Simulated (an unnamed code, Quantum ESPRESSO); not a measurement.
# Si: vibrational entropy S against temperature, fitted and tested on a withheld row

The database entry behind the starting cell differs from later determinations by our own check (about 0.1 % short), so it need not match the best structure at ambient conditions.

System: Si, 2 Si in the cell, space group Fd-3m. Cell as run: a = 3.814, b = 3.814, c = 3.814 Å, angles 60.0, 60.0, 60.0°, 2 atoms.

Method: DFT LDA, scalar-relativistic, plane waves, PseudoDojo norm-conserving pseudopotentials (Quantum ESPRESSO 7.5). Settings shared by all rows: cutoff 32 Ry, 12×12×12 k-mesh, fixed occupations, 4×4×4 q-mesh, acoustic sum rule “simple”, DOS mesh 14×14×14. QE PseudoDojo and the unnamed code, PAW differ by 1.7 cm⁻¹ in the root mean square and by 2.6 cm⁻¹ at most, 0.5 % of the highest mode compared (acoustic modes at Γ left out; ph.x's values are those before the sum rule). These are harmonic frequencies at zero temperature: anharmonic shifts and linewidths and thermal expansion are left out. The cutoff lies under the value recommended for these files.

Harmonic thermodynamic functions per atom, summed over the density of states scaled to three modes an atom; melting is ignored.

The table, with one value held back:

```tsv
temperature (K)	vibrational entropy S (J/mol-atom/K)
0	0.00
50	0.89
100	4.26
200	12.29
300	19.57
400	?
500	30.58
600	34.81
700	38.46
800	41.66
900	44.51
1000	47.07
```

Q: Fit the rows given and predict the vibrational entropy S at temperature = 400 K.

**Law.** At high temperature the harmonic entropy is S = 3R [ln(T/θ₀) + 1] + b/T², with kθ₀ the geometric mean of ħω, so S − 3R ln T is a straight line in 1/T² (3R = 24.943 J/(mol K), T in K). Only rows from 300 K up are used. In symbols, S − 3R ln T = c0 + c1 (10⁴/T²), with vibrational entropy S in J/mol-atom/K.

**Fit.** Least squares on 7 rows: the means are 0.0338953 for 10⁴/T² and -124.615 for S − 3R ln T; the sums about the means are Sxx = 0.00758787 and Sxy = 0.189197. So c1 = Sxy/Sxx = 24.9341 and c0 = -124.615 − c1 × 0.0338953 = -125.46.

```tsv
temperature (K)	10⁴/T²	S − 3R ln T	computed	fit	computed − fit
300	0.11111	-122.7017	19.57	19.582	-0.012
500	0.04	-124.4335	30.58	30.551	0.029
600	0.027778	-124.7512	34.81	34.794	0.016
700	0.020408	-124.9462	38.46	38.455	0.005
800	0.015625	-125.0769	41.66	41.667	-0.007
900	0.012346	-125.1649	44.51	44.523	-0.013
1000	0.01	-125.2329	47.07	47.092	-0.022
```

The intercept is 3R (1 − ln θ₀), so θ₀ = exp(1 − c0/3R) = 416 K, or 289 cm⁻¹.

**Prediction.** At temperature = 400 K, 10⁴/T² = 0.0625, the fit gives S − 3R ln T = -123.9016, so the law predicts 25.546 J/mol-atom/K. The computed value is 25.59 J/mol-atom/K, 0.044 above the prediction (0.2 % of it). The row lies between fitted rows, so this is an interpolation.

Measured cost of this study's runs, whether or not they are used above (LDA, Si, 2 atoms, k-mesh 12×12×12, cutoff 32 Ry), on shared hosts:

| program | run | q-mesh | hardware | wall time |
| --- | --- | --- | --- | --- |
| Quantum ESPRESSO's pw.x | SCF | – | 4 MPI ranks of Arm Neoverse V1 | 2.3 s |
| Quantum ESPRESSO's ph.x | phonons by linear response | 4×4×4 | 4 MPI ranks of Arm Neoverse V1 | 13 min |
| Quantum ESPRESSO's matdyn.x | phonon density of states | 4×4×4 | 1 thread of Arm Neoverse V1 | 3.8 s |

Each time is that of one step. Some steps read the files of earlier runs, which need not all be listed here.

[Host names and launcher messages were left out of these logs when they were recorded.]

[Logs are printed without paths, hosts, clocks, repeated set-up lines and the standing remarks that a program may print on its own settings, such as how far it seeks lower states.]

[Hosts, paths, dates, database ids (printed as entryN), source tags and the programs' standing remarks are cut or masked in the printed files.]
